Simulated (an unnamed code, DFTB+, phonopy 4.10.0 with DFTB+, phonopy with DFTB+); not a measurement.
# KCaF3 (Pm-3m): a ladder of cost for phonons

Aim: how near do cheap force models come to DFT for the phonons of KCaF3 (Pm-3m)?

Main program and level: unnamed code; DFT LDA, scalar-relativistic, plane waves, PAW (first level).

Most raw output is cut from this account.

## Step 1: Starting point

The structure is cubic, space group Pm-3m (No. 221). Conventional cell: a = 4.482 Å, b = 4.482 Å, c = 4.482 Å, α = 90.00°, β = 90.00°, γ = 90.00°. K has 12 F at 3.17 Å nearest. Ca has 6 F at 2.24 Å nearest. Nearest to F lie 2 Ca at 2.24 Å and 4 K at 3.17 Å. Farther neighbours and most contacts between anions are not listed.

## Step 2: A first look

A cheap run with smearing and empty bands tells whether the crystal has a gap, which sets the smearing width and the k meshes later on.

Contents of input.yaml:

```yaml
crystal:
  lattice:
    - [4.481726, 0.0, 0.0]
    - [0.0, 4.481726, 0.0]
    - [0.0, 0.0, 4.481726]
  atoms:
    - { symbol: K, position: [0.5, 0.5, 0.5] }
    - { symbol: Ca, position: [0.0, 0.0, 0.0] }
    - { symbol: F, position: [0.0, 0.5, 0.0] }
    - { symbol: F, position: [0.0, 0.0, 0.5] }
    - { symbol: F, position: [0.5, 0.0, 0.0] }
kpoints:
  mp_grid: { grid: [4, 4, 4] }
hamiltonian:
  xc: lda
scf:
  occupations: { method: gaussian, width: 0.1 }
output:
  forces: true
  stress: true
  eigenvalues: true
```

Command:

```bash
dft run input.yaml --threads 2 --pin off --max-ram 5120MiB --backend cpu --events-out ev --progress --plain --runs-dir out
```

Run time: 0.32 s. Hardware: 2 threads of AMD EPYC 9R45, shared host; peak memory 0.37 GiB; 0.54 s of CPU time.

Worked out from the results:

```yaml
pressure: -5.324 GPa
gap_on_the_k_mesh: 5.808 eV
volume_per_atom: 18.00 Å³
```

A gap of 5.8 eV opens on this mesh, so the crystal is taken as an insulator; the start stands at -5.3 GPa.

## Step 3: Relaxation

Harmonic phonons need atoms free of forces, and the cell at zero pressure is wanted, so the reference level first brings cell and atoms to rest.

input.yaml, the sections that differ from step 2:

```yaml
kpoints:
  mp_grid: { grid: [6, 6, 6] }
scf:
  occupations: { method: gaussian, width: 0.02 }
output:
  forces: true
  stress: true
  eigenvalues: true
  write_density: true
  write_potential: true
  elf: true
  volumetric_format: npy
relax:
  adjacent_minimum: "off"
  f_tol: 0.005
  max_steps: 80
  cell: { stress_tol: 0.05 }
# crystal, hamiltonian: as in step 2
```

Wall time 3.2 s (2 threads); peak memory 0.43 GiB.

Step by step:

```
step  energy less that of the first step (eV)  largest force component (eV/Å)  pressure (GPa)  volume (Å³)
   1                                   0.0000                          0.0000           -5.32        90.02
   2                                  -0.1807                          0.0000           -0.99        82.61
   3                                  -0.1907                          0.0000            0.16        81.09
   4                                  -0.1899                          0.0000            0.00        81.29
  5*                                  -0.1719                          0.0000           -0.48        81.29
   6                                  -0.1752                          0.0000            0.02        80.68
  7*                                  -0.1724                          0.0000           -0.02        80.68
```

Relaxation steps marked * repeat the geometry before them on a plane-wave basis chosen anew for their cell, so energy and pressure can jump there.

Forces are held to the 48 operations that the run works with; a distortion that breaks them can't arise in this run.

```
conventional cell, symmetrised  before  after   change
                         a (Å)   4.482  4.321   -3.6 %
                         b (Å)   4.482  4.321   -3.6 %
                         c (Å)   4.482  4.321   -3.6 %
              volume (Å³/atom)   18.00  16.14  -10.4 %
```

Worked out from the results:

```
pressure          : -0.01754 GPa
gap on the k-mesh : 6.310 eV
volume per atom   : 16.14 Å³
```

## Step 4: Relaxing the cell and atoms

The search is taken up again from its last cell.

input.yaml, the sections that differ from step 3:

```yaml
crystal:
  lattice:
    - [4.3209580986, 0.0, 0.0]
    - [0.0, 4.3209580986, 0.0]
    - [0.0, 0.0, 4.3209580986]
  atoms:
    - { symbol: K, position: [0.5, 0.5, 0.5] }
    - { symbol: Ca, position: [0.0, 0.0, 0.0] }
    - { symbol: F, position: [0.0, 0.5, 0.0] }
    - { symbol: F, position: [0.0, 0.0, 0.5] }
    - { symbol: F, position: [0.5, 0.0, 0.0] }
output:
  forces: true
  stress: true
  eigenvalues: true
# kpoints, hamiltonian, scf, relax: as in step 3
```

Run time: 0.89 s. Hardware: 2 threads; peak memory 0.42 GiB; 1.6 s of CPU time.

Little changed from the start: no atom moved by 0.005 Å and no cell edge by 0.1 %.

## Step 5: Tight relaxation

Linear response wants forces and stress near zero, so the relaxation is tightened. Mesh or smearing change with it, which can move the cell a little.

input.yaml, the sections that differ from step 4:

```yaml
kpoints:
  mp_grid: { grid: [8, 8, 8] }
scf:
  occupations: { method: fixed }
output:
  forces: true
  stress: true
  eigenvalues: true
  write_density: true
  write_potential: true
  elf: true
  volumetric_format: npy
relax:
  adjacent_minimum: "off"
  f_tol: 0.001
  max_steps: 60
  cell: { stress_tol: 0.01 }
# crystal, hamiltonian: as in step 4
```

Elapsed: 1.9 s, on 2 threads; peak memory 0.43 GiB; 3.6 s of CPU time.

Little changed from the start: no atom moved by 0.005 Å and no cell edge by 0.1 %.

Numbers from this step:

- pressure: -0.004427 GPa
- gap on the k-mesh: 6.311 eV
- volume per atom: 16.13 Å³

The pressure is down to 0.004 GPa, small enough for phonons.

## Step 6: Reference phonons by linear response

Linear response needs no supercell and no finite shift, so it serves as the reference. The response to a field is asked too, for the Born charges and infrared strengths. Its interpolated bands hold the LO-TO term, so only solved modes are compared with the displaced cells.

Contents of input.yaml:

```yaml
crystal:
  lattice:
    - [4.3206697805, 0.0, 0.0]
    - [0.0, 4.3206697805, 0.0]
    - [0.0, 0.0, 4.3206697805]
  atoms:
    - { symbol: K, position: [0.5, 0.5, 0.5] }
    - { symbol: Ca, position: [0.0, 0.0, 0.0] }
    - { symbol: F, position: [0.0, 0.5, 0.0] }
    - { symbol: F, position: [0.0, 0.0, 0.5] }
    - { symbol: F, position: [0.5, 0.0, 0.0] }
kpoints:
  mp_grid: { grid: [8, 8, 8] }
hamiltonian:
  xc: lda
scf:
  occupations: { method: fixed }
output:
  eigenvalues: true
phonons:
  method: dfpt
  dielectric: true
  rigid_motions: translations
  qmesh: [2, 2, 2]
  temperatures: { t_max: 1000, t_step: 50 }
  qpath:
    path:
      - [[0.0, 0.0, 0.0], [0.0, 0.5, 0.0], [0.5, 0.5, 0.0], [0.0, 0.0, 0.0], [0.5, 0.5, 0.5], [0.0, 0.5, 0.0]]
      - [[0.5, 0.5, 0.5], [0.5, 0.5, 0.0]]
    npoints: 12
```

The job ended after 1.7 min (2 threads; peak memory 1.5 GiB; 3.4 min of CPU time).

Numbers from this step:

```yaml
sum_rule_residual_before_enforcement: 2.38e-4 eV/Å²
miss_of_the_charge_sum_rule: 2.06e-6 e
lowest_frequency_on_the_path: -112.6 cm⁻¹
share_of_modes_beyond_3i_cm_minus1_on_the_dense_interpolated_mesh: 0.2693
highest_optical_zone_centre_mode_no_lo_to_term: 471.5 cm⁻¹
lowest_optical_zone_centre_mode: -65.61 cm⁻¹
mean_high_frequency_dielectric_constant: 2.139
largest_born_charge_in_size_third_of_the_trace: 2.343 e
highest_mode_moved_by_the_lo_to_term: 555.7 cm⁻¹
lowest_mode_on_the_q_mesh_acoustic_ones_at_the_zone_centre_apart: -112.6 cm⁻¹
```

Frequencies (cm⁻¹) at each irreducible wavevector; negative means imaginary. Frequencies by wavevector:

```
 q (fractions)  star  mode 1  mode 2  mode 3  mode 4  mode 13  mode 14  mode 15
         0 0 0     1  -65.61  -65.61  -65.61     -15    471.5    471.5    471.5
      0 0 -0.5     3  -50.14  -50.14  -28.19  -28.19    471.2    471.2    487.6
   0 -0.5 -0.5     3  -111.3  -71.14  -71.14   30.05    428.1    470.8    507.9
-0.5 -0.5 -0.5     1  -112.6  -112.6  -112.6  -49.12    427.8    427.8    523.1
```

No LO-TO term; unit eigenvectors of the mass-weighted matrix. Modes at Γ, with each element's share of the kinetic energy (negative means imaginary):

```
mode  frequency (cm⁻¹)  symmetry  K %  Ca %  F %
   1             -65.6       T1u   58     1   41
   2             -65.6       T1u   58     1   41
   3             -65.6       T1u   58     1   41
   4             -15.0       T2u    0     0  100
   5             -15.0       T2u    0     0  100
   6             -15.0       T2u    0     0  100
   7               0.0       T1u   29    29   42
   8               0.0       T1u   29    29   42
   9               0.0       T1u   29    29   42
  10             173.7       T1u   13    43   45
  11             173.7       T1u   13    42   45
  12             173.7       T1u   13    43   45
  13             471.5       T1u    0    28   72
  14             471.5       T1u    0    28   72
  15             471.5       T1u    0    28   72
```

Displacements in mode 2 (-65.6 cm⁻¹), the largest set to 1:
```
K1  -0.03 -0.28  1.00
Ca2  0.00  0.03 -0.09
F3   0.02  0.05 -0.84
F4   0.02  0.24 -0.17
F5   0.01  0.24 -0.84
```

Displacements in mode 15 (471.5 cm⁻¹), the largest set to 1:
```
K1   0.00  0.00  0.00
Ca2  0.00 -0.01 -0.43
F3   0.00  0.02 -0.05
F4   0.00  0.00  1.00
F5   0.00  0.00 -0.05
```

Transverse modes; imaginary modes left out. Lines of the infrared spectrum (strongest = 100):

```
position (cm⁻¹)  label  IR intensity ((D/Å)²/amu), degenerate modes summed, relative
            174    T1u                                                            15
            472    T1u                                                           100
```

The lowest mode on the 2×2×2 mesh, acoustic ones at Γ apart, is imaginary, 113i cm⁻¹.

## Step 7: Forces on displaced supercells, DFTB+ GFN1-xTB

Moving one atom of a 2×2×2 supercell by 0.01 Å and reading all forces gives a row of force constants; symmetry keeps the number of cells small. Extended tight binding keeps a minimal basis and fitted matrix elements, to save cost against DFT; its parameters were fitted to molecules.

This step: GFN1-xTB tight binding, periodic (DFTB+ 25.1).

Contents of forces.py:

```python
import os
import numpy as np
from ase.io import read, write
from ase.units import Rydberg
from ase.calculators.dftb import Dftb
from glob import glob

def calculator(label):
    return Dftb(label=label, directory=label, kpts={'size': (4, 4, 4), 'gamma': True}, Hamiltonian_='xTB', Hamiltonian_Method='GFN1-xTB', Hamiltonian_SCCTolerance=1e-8, Hamiltonian_MaxSCCIterations=200, Hamiltonian_Filling='Fermi { Temperature [K] = 300 }', Hamiltonian_Mixer='Broyden { MixingParameter = 0.1 }')

forces = []
for name in sorted(glob('POSCAR-*')):
    atoms = read(name, format='vasp')
    atoms.calc = calculator(name.replace('POSCAR', 'disp'))
    forces.append(atoms.get_forces())
    print(name, 'energy', round(atoms.get_potential_energy(), 6), 'eV  largest force', round(float(abs(forces[-1]).max()), 5), 'eV/A', flush=True)
np.save('forces.npy', np.array(forces))
```

Contents of POSCAR:

```
K  Ca F 
 1.0000000000000000
     4.3206697805059520    0.0000000000000000    0.0000000000000000
     0.0000000000000000    4.3206697805059520   -0.0000000000000000
    -0.0000000000000000   -0.0000000000000000    4.3206697805059520
 K   Ca  F  
   1   1   3
Direct
  0.5000000000000000  0.5000000000000000  0.5000000000000000
 -0.0000000000000000  0.0000000000000000  0.0000000000000000
 -0.0000000000000000  0.5000000000000000 -0.0000000000000000
 -0.0000000000000000 -0.0000000000000000  0.5000000000000000
  0.5000000000000000 -0.0000000000000000 -0.0000000000000000
```

Contents of displace.py:

```python
import phonopy
from phonopy.interface.calculator import read_crystal_structure, write_supercells_with_displacements
cell, info = read_crystal_structure('POSCAR', interface_mode='vasp')
ph = phonopy.Phonopy(cell, supercell_matrix=[2, 2, 2], primitive_matrix='P')
ph.generate_displacements(distance=0.01)
write_supercells_with_displacements('vasp', ph.supercell, ph.supercells_with_displacements)
ph.save('phonopy_disp.yaml')
print(len(ph.supercells_with_displacements), 'displaced supercells of', len(ph.supercell), 'atoms')
```

Command:

```bash
python displace.py
OMP_NUM_THREADS=2 python forces.py
```

The largest force components lie between 0.010 and 0.15 eV/Å.

## Step 8: From forces to phonons, DFTB+ GFN1-xTB

Forces over shifts give the constants, symmetry fills in the rest, and the drift of the forces is removed so that the acoustic modes vanish at Γ. Only wavevectors that fit the supercell are exact.

Contents of phonons.py:

```python
import numpy as np
import phonopy

ph = phonopy.load('phonopy_disp.yaml', produce_fc=False, is_nac=False)
f = np.load('forces.npy')
ph.forces = f - f.mean(axis=1, keepdims=True)
ph.produce_force_constants()
ph.symmetrize_force_constants()
ph.run_mesh([2, 2, 2], is_gamma_center=True)
m = ph.get_mesh_dict()
for q, w, x in zip(m['qpoints'], m['weights'], m['frequencies']):
    print('q', np.round(q, 4), 'weight', w, 'THz', np.round(x, 3))
ph.run_mesh([15, 15, 15], is_gamma_center=True)
ph.run_thermal_properties(temperatures=[100, 300], cutoff_frequency=0.05)
for t, F, S, C in zip(*ph.thermal_properties.thermal_properties):
    print(f'T {t:.0f} K  F {F:.3f} kJ/mol  S {S:.3f} J/K/mol  Cv {C:.3f} J/K/mol')
```

Command:

```bash
python phonons.py
```

Worked out from the results:

| Quantity | Value |
| --- | --- |
| share of modes beyond 3i cm⁻¹ on the dense interpolated mesh | 0.7436 |
| lowest frequency on the path | -462.2 cm⁻¹ |
| highest optical zone-centre mode (no LO-TO term) | 88.24 cm⁻¹ |
| lowest optical zone-centre mode | -458.6 cm⁻¹ |
| lowest mode on the q mesh (acoustic ones at the zone centre apart) | -462.2 cm⁻¹ |

No LO-TO term; unit eigenvectors of the mass-weighted matrix. Modes at Γ, with each element's share of the kinetic energy (negative means imaginary):

```
mode  frequency (cm⁻¹)  symmetry  K %  Ca %  F %
   1            -458.5       T1u    0    54   46
   2            -458.5       T1u    0    54   46
   3            -458.5       T1u    0    54   46
   4            -318.6       T2u    0     0  100
   5            -318.6       T2u    0     0  100
   6            -318.6       T2u    0     0  100
   7            -140.9       T1u    0     3   97
   8            -140.9       T1u    0     3   97
   9            -140.9       T1u    0     3   97
  10               0.0       T1u   29    29   42
  11               0.0       T1u   29    29   42
  12               0.0       T1u   29    29   42
  13              88.2       T1u   71    14   15
  14              88.2       T1u   71    14   15
  15              88.2       T1u   71    14   15
```

Displacements in mode 1 (-458.5 cm⁻¹), the largest set to 1:
```
K1   0.00  0.00  0.03
Ca2  0.00 -0.01  1.00
F3   0.00  0.00 -0.92
F4   0.00  0.01 -0.34
F5   0.00  0.01 -0.92
```

Displacements in mode 14 (88.2 cm⁻¹), the largest set to 1:
```
K1  -0.60  1.00 -0.43
Ca2  0.26 -0.43  0.19
F3   0.23 -0.36  0.17
F4   0.23 -0.39  0.16
F5   0.22 -0.39  0.17
```

Frequencies (cm⁻¹) at each irreducible wavevector; negative means imaginary. Frequencies by wavevector:

```
 q (fractions)  star  mode 1  mode 2  mode 3  mode 4  mode 13  mode 14  mode 15
         0 0 0     1  -458.6  -458.6  -458.6  -318.6    88.24    88.24    88.24
      -0.5 0 0     3  -462.2  -416.6  -416.6  -315.9    75.87    119.7    207.6
   -0.5 -0.5 0     3  -424.8  -424.8  -361.5  -329.6    98.46    106.5    106.5
-0.5 -0.5 -0.5     1  -329.8  -329.8  -329.8  -301.7    85.53    85.53      152
```

Phonopy, no LO-TO term. The phonon branches at the labelled points (cm⁻¹):

```
    point  branch 1  branch 2  branch 3  branch 4  branch 12  branch 13  branch 14  branch 15
        Γ      -458      -458      -458      -319          0         88         88         88
  halfway      -438      -438      -333      -317        -87         77         77        100
        X      -462      -417      -417      -316         76         76        120        208
  halfway      -445      -393      -331      -325         74         77        111        153
        M      -425      -425      -362      -330         79         98        106        106
  halfway      -416      -332      -329      -322        -59         77         91         92
        Γ      -458      -458      -458      -319          0         88         88         88
  halfway      -332      -332      -325      -325         56         87         87         92
        R      -330      -330      -330      -302         86         86         86        152
  halfway      -423      -335      -329      -327         83         84         98        120
        X      -462      -417      -417      -316         76         76        120        208
jump to R      -330      -330      -330      -302         86         86         86        152
  halfway      -394      -394      -336      -330         82         92         92        139
        M      -425      -425      -362      -330         79         98        106        106
```

The phonon density of states has structure finer than the step of the table below, so its rows give means over 20 cm⁻¹, whole bins alone (the curve runs from -469 to 216 cm⁻¹). Peaks (cm⁻¹: height): Ca -369.8: 0.0216, -322.5: 0.0294, -232.0: 0.00794; F -369.8: 0.0172, -309.5: 0.111, -163.1: 0.0391; K 82.3: 0.111.

Phonopy on the run's constants, 13x13x13 mesh, Gaussian sigma 4.9 cm-1. Phonon density of states against wavenumber; means over each step; values in 1/cm⁻¹/cell:

```
wavenumber (cm⁻¹)       Ca        F        K
             -440  0.00633  0.00575   1.1e-6
             -420   0.0127   0.0115   1.0e-5
             -400   0.0133   0.0116   1.0e-5
             -380   0.0162   0.0130   1.0e-5
             -360   0.0152   0.0115   7.6e-6
             -340  0.00804   0.0131   2.2e-6
             -320   0.0187   0.0803   2.7e-5
             -300  0.00320   0.0696   1.0e-5
             -280  0.00303   0.0240   1.0e-5
             -260  0.00562   0.0109   2.6e-5
             -240  0.00780   0.0118   6.2e-5
             -220  0.00703   0.0114   4.7e-5
             -200  0.00314  0.00501   4.2e-5
             -180  0.00298  0.00986   1.1e-4
             -160  0.00401   0.0345   3.0e-4
             -140  0.00386   0.0328   3.6e-4
             -120  0.00336   0.0185   2.9e-4
             -100  0.00352   0.0140   6.4e-4
              -80  0.00185  0.00949   6.9e-4
              -60   7.9e-4  0.00594   7.7e-4
              -40   5.6e-4  0.00358   6.7e-4
              -20   6.5e-5  0.00101   1.5e-4
                0   1.2e-4   2.1e-4   1.4e-4
               20   8.3e-5   1.0e-3   2.6e-4
               40   4.3e-4  0.00389  0.00171
               60   5.0e-4  0.00468  0.00751
               80   7.0e-4  0.00495   0.0843
              100  0.00126  0.00687   0.0406
              120  0.00136  0.00960   0.0104
              140   9.7e-4  0.00570   6.5e-4
              160   6.4e-4  0.00128   8.4e-5
              180   7.8e-4   8.4e-4   2.7e-5
              200   3.8e-4   4.1e-4   3.2e-6
```

The thermal lines of the log leave the imaginary modes out and are not taken as results.

The top of the spectrum, reached at another wavevector, goes from 523 cm⁻¹ in the first level to 208 cm⁻¹ in the same cell, which was relaxed with LDA and not with GFN1-xTB.

## Step 9: Side by side: unnamed-code LDA and DFTB+ GFN1-xTB

Modes are matched by rank at each shared wavevector, so modes of unlike symmetry can be paired where their order differs.

Worked out from the results:

```
root-mean-square difference : 345.4 cm⁻¹
largest difference          : 498.9 cm⁻¹
```

The 12 of 57 modes that differ most. Frequencies side by side:

```
q (reciprocal lattice)  mode  unnamed LDA (cm⁻¹)  DFTB+ GFN1-xTB (cm⁻¹)
                 0 0 0     1             -65.61                 -458.6
                 0 0 0     2             -65.61                 -458.6
              0 0 -0.5     1             -50.14                 -462.2
              0 0 -0.5     6              102.2                 -308.5
              0 0 -0.5    13              471.2                  75.87
           0 -0.5 -0.5     7              125.6                 -273.5
           0 -0.5 -0.5    15              507.9                  106.5
        -0.5 -0.5 -0.5     7              193.8                 -276.5
        -0.5 -0.5 -0.5     8              193.8                 -276.5
        -0.5 -0.5 -0.5     9              193.8                 -276.5
        -0.5 -0.5 -0.5    10                326                   -173
        -0.5 -0.5 -0.5    11                326                   -173
```

Differences on the mesh leave out the acoustic modes at Γ and count each listed wavevector once.

The largest difference on the solved modes is 498.9 cm⁻¹, 95 % of the first level's highest frequency, between 326 and 173i cm⁻¹ as paired by rank.

(Part 1 of 3 ends here.)

[Host names and launcher messages were left out of these logs when they were recorded.]

[Logs are printed without paths, hosts, clocks, repeated set-up lines and the standing remarks that a program may print on its own settings, such as how far it seeks lower states.]

[Hosts, paths, dates, database ids (printed as entryN), source tags and the programs' standing remarks are cut or masked in the printed files.]
